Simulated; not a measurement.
# Monolayer Zn3In2S6: surface electronic structure, part 3 of 4

How far below the vacuum do the levels of monolayer Zn3In2S6 lie, and where along the normal do they sit? Spin–orbit coupling is left out of the bands unless a step names it.

DFT, LDA, plane-wave PAW, default files, scalar-relativistic.

So far, work function, upper face (eV): step 3 (relaxation) 7.01.

## Step 4: Bands by layer (continued)

A(k,E), total over k along the path and E. Zero: Fermi level.

Ten even steps from '_' (0.3 eV⁻¹) to '@' (9.0 eV⁻¹), each cell a mean:
```
----------==++++==----------------======--::::::....--::----
..........::::==++++==--::--==++**++==--::::::::--::....::..
____......____..::--++++****++==--::..::::::::::::::::::____
........::::::....::----::::--::____________....____........
............::--::..__......____::::::....________..__......
................::......................::::::::..........__
::::........______....________..____......__............::::
____________......__..--====::__........::::::::::....______
................::====--::--======::::....::::::::..........
____________........::--====::::..__........________________
........::--::..::::::::....::::::----------------::........
......::....::--======++++++==----::....____......::::::....
------::--====--::::==------====--::::..::::----::::::------
__....::::::..::----::::--::::::--====--..______..........__
::....::::--------==++++++++++==--------==------::::::....::
****++====--==++==--::..____::::======++++++==========++****
::::::----==--..::--..........::::..::::::--========--::::::
******++==::::--::................--::::::------====++******
%%%%@@@@@@@@@@######************####%%%%%%%%%%%%%%%%@@@@%%%%
##******##************######**********##******************##
########******++++++++++++++++++++++++******++++++++********
......__......::....::......::..........__..................
```
Columns: k along the path (Å⁻¹) from 0 to 2.56; rows upwards: E (eV) from -7.7 to 4.47.

A(k,E), top over k along the path and E. Zero: Fermi level.

Ten even steps from '0' (0.01 eV⁻¹) to '9' (5.98 eV⁻¹), each cell a mean:
```
000000001100000011111111100000
000000000011001100000000000000
000000000001210000000000000000
000000000000000000000000000000
000000000000000000000000000000
000000000000000000000000000000
000000000000000000000000000000
000000000012431000000000000000
222211112343224333211222222222
000000121210000110122111000000
000012111000000011111112221000
001110001000000010000000001100
221001110000000001100000000122
000000000000000000000000000000
000011000000000000011000000000
112100000000000000000110011111
000000000000000000000011111100
333211111111111111111122222333
899999988777777788899999999988
111122334444444443322111111111
000000000000000000000000000000
000000000000000000000000000000
```
Columns: k along the path (Å⁻¹) from 0 to 2.56; rows upwards: E (eV) from -7.7 to 4.47.

A(k,E), middle over k along the path and E. Zero: Fermi level.

Values in eV⁻¹, 12 rows by 16 columns, each cell a mean:
```
0.42 0.49 0.55 0.89 0.81 0.65 0.66 0.70 0.63 0.56 0.47 0.41 0.41 0.44 0.51 0.43
0.17 0.20 0.20 0.18 0.43 0.66 0.36 0.46 0.67 0.41 0.37 0.36 0.36 0.32 0.28 0.18
0.47 0.48 0.56 0.65 0.63 0.63 0.61 0.66 0.59 0.56 0.40 0.15 0.13 0.26 0.47 0.47
0.12 0.12 0.08 0.08 0.13 0.21 0.47 0.35 0.17 0.19 0.34 0.55 0.56 0.42 0.15 0.12
0.03 0.03 0.03 0.05 0.09 0.13 0.18 0.16 0.12 0.08 0.08 0.10 0.11 0.08 0.03 0.03
0.09 0.14 0.19 0.20 0.22 0.26 0.31 0.31 0.30 0.46 0.56 0.52 0.42 0.24 0.12 0.09
0.58 0.61 0.84 1.13 1.28 1.85 2.51 2.36 1.51 0.67 0.39 0.43 0.55 0.76 0.76 0.58
0.64 0.70 0.64 0.63 0.98 0.87 0.32 0.47 1.02 1.30 1.16 1.03 0.82 0.59 0.50 0.63
0.84 0.87 0.87 0.97 0.60 0.27 0.17 0.19 0.39 0.60 0.59 0.61 0.61 0.84 0.87 0.84
0.71 0.61 0.48 0.36 0.26 0.15 0.14 0.14 0.19 0.34 0.44 0.41 0.51 0.52 0.64 0.70
0.24 0.37 0.52 0.34 0.24 0.18 0.17 0.17 0.21 0.29 0.43 0.39 0.35 0.33 0.30 0.24
0.78 0.57 0.32 0.22 0.18 0.18 0.17 0.18 0.18 0.19 0.27 0.46 0.57 0.60 0.68 0.78
```
Columns: k along the path (Å⁻¹) from 0 to 2.56; rows upwards: E (eV) from -7.7 to 4.47.

A(k,E), bottom over k along the path and E. Zero: Fermi level.

Ten even steps from '_' (0.02 eV⁻¹) to '@' (3.17 eV⁻¹), each cell a mean:
```
==----------==++--::..............--====::::::..........--==
..............::==**====----==**####++----::::::--::..::::..
______..........::--**@@@@@@##==::......__________::--..____
......::::----::::----::..::----..____________________......
____........::----..____________::::....________________..__
..::::::::::....__________________....__........____..::::..
====------::..______________________..::....____..------====
____________::--::______________..--------------==--::______
__________________::::______..--::________..::::..__________
____________________..------::______________________________
____________________________________________________________
____________________________________________________________
____________________________________________________________
____________________....::....______________________________
____________......::++##%%%%++==::....______________________
==------------==++==++::....====++++++==============------==
__........::==::::==..........--::....------==----::..______
::::::::----..--::______________::::....__......::--::::::::
__..::--::::::..__..____________............______..::::..__
--::..________________________________________________..::--
____________________________________________________________
________..::::......................::::____________________
```
Columns: k along the path (Å⁻¹) from 0 to 2.56; rows upwards: E (eV) from -7.7 to 4.47.

Peaks of A(k,E) at the labelled points: for each region the eleven nearest the zero at most, each over 6 % of that point's highest, and the highest may be left out; weight and spread sum the levels within three half widths or 0.3 eV, so near peaks share levels. Peaks of the spectral function, the first 40 of 123 rows:

```tsv
point	weight on	E (eV)	A (1/eV)	weight near the peak	rms spread of levels (eV)
K	total	-3.52	4.409	1	0
K	total	-2.7	4.715	2	0.105
K	total	-2.5	4.767	2	0.105
K	total	-2.1	4.269	1	0
K	total	-1.34	4.126	1	0
K	total	-0.14	4.03	1	0
K	total	0.94	4.359	2	0.135
K	total	1.2	4.396	2	0.135
K	total	2.14	4.162	1	0
K	total	2.68	4.163	1	0
K	total	3.7	4.232	1	0
K	top	-5.9	8.46	3.422	0.101
K	top	-5.76	6.088	3.924	0.147
K	top	-5.54	3.373	2.31	0.185
K	top	-5.32	3.881	1.39	0.121
K	top	-4.36	2.951	0.824	0.062
K	top	-3.52	0.611	0.131	0
K	top	-2.5	3.281	0.86	0.047
K	top	-1.34	1.316	0.32	0
K	top	-0.14	3.522	0.894	0
K	middle	-4.2	1.554	0.849	0.11
K	middle	-3.98	2.262	0.838	0.106
K	middle	-3.52	1.661	0.39	0
K	middle	-2.7	1.767	0.444	0.041
K	middle	-2.08	1.942	0.483	0
K	middle	-1.34	0.276	0.06	0
K	middle	1.2	0.383	0.114	0.113
K	middle	2.14	2.011	0.5	0
K	middle	2.68	0.684	0.158	0
K	middle	3.7	0.211	0.041	0
K	middle	4.22	0.702	0.373	0.094
K	bottom	-5.48	1.098	0.272	0.046
K	bottom	-5.1	1.037	0.325	0.087
K	bottom	-4.16	3.225	0.895	0.063
K	bottom	0.94	2.927	1.249	0.134
K	bottom	1.2	2.447	1.249	0.134
K	bottom	2.14	0.759	0.174	0
K	bottom	2.68	1.317	0.319	0
K	bottom	3.7	0.77	0.168	0
K	bottom	4.22	2.725	0.764	0.071
```

The DOS has structure finer than the step of the table below, so its rows give means over 1 eV, whole bins alone (the curve runs from -18.7 to 4.28 eV). Peaks (eV: height): total -16.3: 21.1, -14.8: 27.2, -8.6: 18.4, -5.7: 20.5; S 3p -4.1: 8.79, -2.3: 6.13, -1.3: 6.58, -0.1: 7.57; Zn 3d -8.6: 15.7, -8.4: 16.5, -6.5: 15.0, -5.7: 15.7; S 3s -14.4: 3.15, -13.7: 2.70, -12.4: 4.32, -11.2: 3.98; In 5p 1.2: 1.02, 3.0: 2.39, 3.6: 2.22, 4.0: 2.05.

* holds the states left over by the projection beside any projected weight of its own. The DOS by E, zero at the Fermi level; means over each step; 7 of 9 lines; values in states/eV/cell:

```tsv
E (eV)	total	S 3p	Zn 3d	S 3s	In 5p	In 5s	Zn 4s
-18	0	0	0	0	0	0	0
-17	3.28	0.0296	0.00148	0.372	0.0568	0.0127	0.00748
-16	6.99	0.0485	0.00165	0.158	0.0103	0.0172	0.0113
-15	11.4	0.0860	0.0236	1.34	0.171	0.135	0.110
-14	3.26	0.0295	0.0372	2.08	0.435	0.171	0.0559
-13	3.00	0.0331	0.0778	2.16	0.297	0.0268	0.251
-12	2.61	0.0303	0.0869	2.01	0.102	0.0245	0.152
-11	1.49	0.0115	0.0777	1.31	7.1e-5	2.8e-5	0.0841
-10	0	0	0	0	0	0	0
-9	5.25	0.546	4.48	0.0274	0.0455	0.113	0.0290
-8	6.43	0.920	4.70	0.107	0.0898	0.505	0.0767
-7	10.2	2.01	7.02	0.151	0.0862	0.496	0.350
-6	14.7	2.48	11.0	0.225	0.352	0.248	0.286
-5	5.87	3.53	1.12	0.175	0.598	0.103	0.248
-4	8.01	6.20	0.453	0.210	0.537	0.0637	0.377
-3	4.78	3.89	0.260	0.110	0.248	0.0290	0.108
-2	5.10	4.43	0.238	0.0766	0.0994	0.0132	0.0701
-1	3.33	2.87	0.221	0.0336	0.0216	0.0348	0.0309
0	3.72	2.70	0.116	0.129	0.152	0.429	0.0451
1	2.94	0.890	0.00689	0.179	0.653	0.614	0.209
2	3.11	0.894	0.00919	0.107	0.517	0.627	0.276
3	4.17	0.585	0.00666	0.264	1.37	0.0563	0.556
```

Sums over each group's atoms; a table of it gives point samples, which can step over narrow peaks. Table of DOS of the group by E, zero at the Fermi level; 7 of 16 lines; values in states/eV:

```tsv
E (eV)	other layers: Zn 3d	other layers: S 3p	layer 2: Zn 3d	layer 1: S 3p	layer 3: S 3p	other layers: S 3s	layer 1: S 3s
-18	0	0	0	0	0	0	0
-17	1.2e-4	0.0189	0	0	0	0.367	0
-16	4.7e-5	0.00688	0	0	0	0.00192	0
-15	0.0130	0.133	0	0	2.1e-4	0.990	0
-14	0.0223	0.0297	4.2e-5	2.7e-5	0.00115	1.75	8.3e-5
-13	0.0563	0.0238	0.00296	0.00368	0.00442	1.04	0.0218
-12	0.0268	0.0155	0.00474	5.6e-4	0.00141	0.636	0.0950
-11	0.00176	5.1e-5	0.0689	0.00530	0.00392	9.8e-5	1.12
-10	0	0	0	0	0	0	0
-9	1.04	0.154	0	0	2.7e-5	0.00501	0
-8	1.03	0.824	0	0	7.0e-5	0.0847	3.8e-6
-7	7.39	1.78	0.0744	0.00691	0.782	0.155	0.00205
-6	0.755	1.32	11.4	0.791	0.418	0.144	0.0111
-5	0.254	2.64	0.138	0.0309	0.186	0.0871	0.00722
-4	0.300	6.20	0.191	0.445	0.823	0.139	0.0628
-3	0.151	1.87	0.0444	0.228	0.887	0.0311	0.0224
-2	0.126	2.48	0.0719	0.689	0.805	0.0349	0.0208
-1	0.0635	0.188	0.121	1.41	0.596	0.0110	0.00878
0	0.0239	0.492	0.189	3.64	0.785	0.118	0.00872
1	0.00456	0.586	4.5e-4	0.00642	0.0106	0.161	6.0e-5
2	0.0105	0.963	2.9e-4	0.00349	0.0153	0.0964	1.1e-4
3	0.00710	0.541	5.0e-4	0.0122	0.0614	0.354	0.00346
4	0.00476	0.523	0.00174	0.0553	0.136	0.205	0.0377
```

Simulated valence spectra by photon energy, shown to 13 eV, since a deeper line would dwarf them at some energies; the 100 % can be that line's tail at the edge; this run's widths, added to any smearing of the DOS itself: Gaussian 0.3 eV, Lorentzian 0.1 eV. The intensity by binding energy, zero at the Fermi level; values in % of the maximum within 13 eV:

```tsv
binding energy (eV)	21.2 eV	60 eV	1486.7 eV	5414.7 eV
-1.0	1.01	0.132	0.156	0.248
-0.5	3.00	0.348	0.348	0.531
0.0	72.5	7.74	6.54	9.55
0.5	37.1	4.22	3.65	5.41
1.0	52.1	5.57	5.79	7.61
1.5	57.0	5.23	7.61	11.0
2.0	39.4	3.51	6.34	11.6
2.5	43.4	3.80	7.60	14.9
3.0	23.4	2.03	5.18	11.8
3.5	25.0	2.84	6.97	18.1
4.0	29.1	4.03	9.07	25.8
4.5	22.5	3.80	8.04	22.7
5.0	11.1	4.89	7.94	16.6
5.5	52.2	56.2	58.4	53.5
6.0	90.9	87.6	90.0	70.1
6.5	35.9	16.2	57.3	55.9
7.0	26.1	6.72	37.0	46.9
7.5	3.09	0.874	4.30	14.9
8.0	1.33	0.392	4.32	12.9
8.5	2.91	0.270	16.9	30.8
9.0	0.741	0.188	3.19	5.98
9.5	0.257	0.157	0.602	1.35
10.0	0.189	0.166	0.520	1.46
10.5	0.159	0.301	0.841	2.87
11.0	0.495	5.11	12.0	44.8
11.5	-	7.42	18.3	70.7
12.0	-	1.11	7.82	37.5
12.5	-	1.18	19.2	96.9
```

Maxima picked by a test of local sharpness, so broad peaks and shoulders can be missing; peaks within 0.45 eV of a curve's cut are left out. Valence peaks, by row:

```tsv
photon energy (eV)	binding energy (eV)	height (% of the maximum within 13 eV)	main shell	its share (%)
21.2	6.7	36.57	Zn 3d	72.38
21.2	5.9	95.86	Zn 3d	76.37
21.2	4.2	31.71	S 3p	91.75
21.2	2.3	48.9	S 3p	96.99
21.2	1.3	73.22	S 3p	97.63
21.2	0.15	100	S 3p	98.79
60	11.25	10.78	S 3s	87.22
60	5.8	100	Zn 3d	98.46
60	4.25	4.635	Zn 3d	49.63
60	2.35	4.313	S 3p	69.71
60	1.25	7.045	S 3p	76.81
60	0.15	10.72	S 3p	86.81
1487	16.35	28.37	In 4d	98.49
1487	14.85	107.4	In 4d	98.15
1487	12.45	19.77	S 3s	80.32
1487	11.25	25.41	S 3s	92.07
1487	8.5	17.13	Zn 3d	94.71
1487	6.6	59.46	Zn 3d	95.74
1487	5.8	100	Zn 3d	96.25
1487	4.2	9.697	S 3p	37.88
1487	2.35	8.228	S 3p	62.72
1487	1.3	9.127	S 3p	69.89
1487	0.15	8.971	S 3p	79.07
5415	16.35	143.8	In 4d	97.09
5415	14.85	310.8	In 4d	93.74
5415	13.75	40.13	S 3s	67.52
5415	12.45	100	S 3s	86.83
5415	11.25	95.93	S 3s	94.88
5415	8.5	31.23	Zn 3d	75.9
5415	6.7	59.3	Zn 3d	72.43
5415	5.8	76.15	Zn 3d	77.39
5415	4.2	28.26	Zn 4s	33.95
5415	2.35	15.73	S 3p	48.37
5415	1.35	12.58	S 3p	65.55
5415	0.15	12.86	S 3p	61.76
```

From the Fermi level. Table of planar mean, electrostatic potential by z:

```tsv
z (Å)	planar mean, electrostatic potential (eV)
0	5.19
1	4.17
2	3.88
3	3.88
4	3.88
5	3.87
6	3.67
7	-0.475
8	-9.97
9	-9.00
10	0.528
11	-6.46
12	-8.45
13	1.77
14	-4.16
15	-5.62
16	-7.66
17	-4.50
18	3.38
19	-6.65
20	-5.37
21	3.95
22	-7.60
23	-2.24
24	6.48
25	7.00
26	7.02
27	7.02
28	7.02
29	6.99
30	6.01
```

The intensity has structure finer than the step of the table below, so its rows give means over 1 eV, whole bins alone (the curve runs from -18.7 to 1.38 eV). Peaks (eV: height): S K-beta -4.1: 99.8; S K-beta, E along x -4.1: 94.9, -2.2: 85.5; S K-beta, E along y -4.1: 94.9, -2.2: 85.5; S K-beta, E along z -4.1: 110, -0.1: 78.6; S L2,3 -16.7: 18.6, -14.4: 63.3, -12.4: 99.5, -11.2: 69.5.

Shapes are the site's partial DOS without matrix elements, which overweights lines from ligand s bands. Intensity against emission energy less the core level's binding energy, zero at the Fermi level; means over each step; values in % of the unpolarised maximum:

```tsv
emission energy less the core level's binding energy (eV)	S K-beta	S K-beta, E along x	S K-beta, E along y	S K-beta, E along z	S L2,3	Zn L-alpha
-18	0.356	0.341	0.341	0.385	0.193	0.314
-17	0.895	0.773	0.773	1.14	9.35	0.401
-16	1.21	1.23	1.23	1.17	6.07	0.527
-15	1.58	1.63	1.63	1.49	34.5	0.859
-14	1.21	1.21	1.21	1.22	53.3	1.22
-13	1.32	1.16	1.16	1.62	58.0	1.89
-12	1.47	1.30	1.30	1.79	52.8	2.59
-11	1.63	1.59	1.59	1.72	32.6	3.60
-10	2.67	2.71	2.71	2.59	0.496	7.54
-9	10.5	10.7	10.7	10.1	0.932	45.3
-8	20.5	20.7	20.7	20.0	2.86	53.7
-7	34.3	36.3	36.3	30.2	4.11	70.2
-6	45.8	45.4	45.4	46.5	5.72	94.3
-5	66.5	68.0	68.0	63.4	4.74	32.5
-4	92.7	90.8	90.8	96.5	5.45	10.4
-3	74.1	77.7	77.7	67.0	3.00	5.87
-2	73.7	81.1	81.1	58.9	2.01	4.33
-1	50.9	50.4	50.4	51.4	0.902	3.24
0	30.5	16.7	16.7	56.0	1.11	1.81
```

Sums over each group's atoms; left-over states aren't shared out by site. Site centres, by row:

```tsv
group	element	shell	occupied states	centre of occupied part (eV)	centre up to the window's top (eV)
layer 1	S	3s	1.865	-10.64	-10.33
layer 1	S	3p	4.969	-1.845	-1.661
layer 2	Zn	4s	0.7567	-6.49	-4.644
layer 2	Zn	3d	9.951	-5.692	-5.677
layer 3	S	3s	1.848	-11.74	-11.09
layer 3	S	3p	5.123	-3.121	-2.75
middle	In	5s	0.9863	-7.57	-3.184
middle	In	5p	1.619	-7.401	-3.051
middle	In	4d	9.991	-14.75	-14.75
other layers	Zn	4s	1.51	-8.052	-2.823
other layers	Zn	3d	19.93	-7.406	-7.392
other layers	S	3s	6.88	-12.98	-11.46
other layers	S	3p	18.98	-4.553	-3.659
other layers	In	5s	1.084	-8.305	-4.413
other layers	In	5p	1.556	-8.236	-1.023
other layers	In	4d	9.983	-16.21	-16.19
```

Shapes are the site's partial DOS without matrix elements, which overweights lines from ligand s bands. Emission peaks, by row:

```tsv
line	energy (eV)	height (%)
S K-beta	-6.85	36.99
S K-beta	-4.1	100
S K-beta	-2.35	79.2
S K-beta	-0.2	41.24
S K-beta, E along x	-6.9	40.32
S K-beta, E along x	-4.1	95.04
S K-beta, E along x	-2.3	85.63
S K-beta, E along y	-6.9	40.32
S K-beta, E along y	-4.1	95.04
S K-beta, E along y	-2.3	85.63
S K-beta, E along z	-8.5	16.98
S K-beta, E along z	-7.4	29.68
S K-beta, E along z	-5.5	62.63
S K-beta, E along z	-4.1	109.9
S K-beta, E along z	-2.55	68.96
S K-beta, E along z	-1.35	64.5
S K-beta, E along z	-0.15	79.16
S L2,3	-16.75	18.78
S L2,3	-15.25	27.51
S L2,3	-14.45	64.34
S L2,3	-13.75	57.85
S L2,3	-12.4	100
S L2,3	-11.25	70.95
S L2,3	-5.55	7.706
S L2,3	-4.15	6.471
Zn L-alpha	-8.5	83.61
Zn L-alpha	-6.5	98.78
Zn L-alpha	-6	100
```

The spectra weight each projected shell by its atomic cross section (Dirac–Hartree–Slater) and angular factor, for unpolarised light with the analyser at 90° from the beam. Broadening, on top of any smearing of the DOS itself: a Gaussian of 0.3 eV and a Lorentzian of 0.1 eV plus 0 times the binding energy (full widths), Fermi edge at 77 K. Each atom is damped by exp[−depth/(λ cos θ)], θ = 75° from the normal, λ from the universal curve. Curves are cut 10 eV under the photon energy, above any shell that the free atom's threshold puts out of reach, or at the lower edge of the window: 11.2 eV at 21.2 eV, 18.8 eV at 60 eV, 18.8 eV at 1486.7 eV and 18.8 eV at 5414.7 eV. A star in tables and legends marks shells that hold the states left over by the projection (0.8 % of the filled ones), a stand-in for orbitals that the files don't project on. Dipole terms alone, which is rough above 3 keV; no background, satellites or final-state effects.

Measured cost: 93 s on 2 threads of Arm Neoverse V2, shared host (SCF, states at listed k-points, fields at the nuclei and DOS, LDA, Zn3In2S6, 11 atoms, k-mesh 12×12×1, cutoff 420 eV).

(Continued in part 4 of 4.)

[Logs are printed without paths, hosts, clocks, repeated set-up lines and the standing remarks that a program may print on its own settings, such as how far it seeks lower states.]

[Hosts, paths, dates, database ids (printed as entryN), source tags and the programs' standing remarks are cut or masked in the printed files.]

[Maps of the electrostatic potential energy from the program leave out the sawtooth potential of an applied field or a dipole correction, so their vacuum need not be flat; work functions include it.]
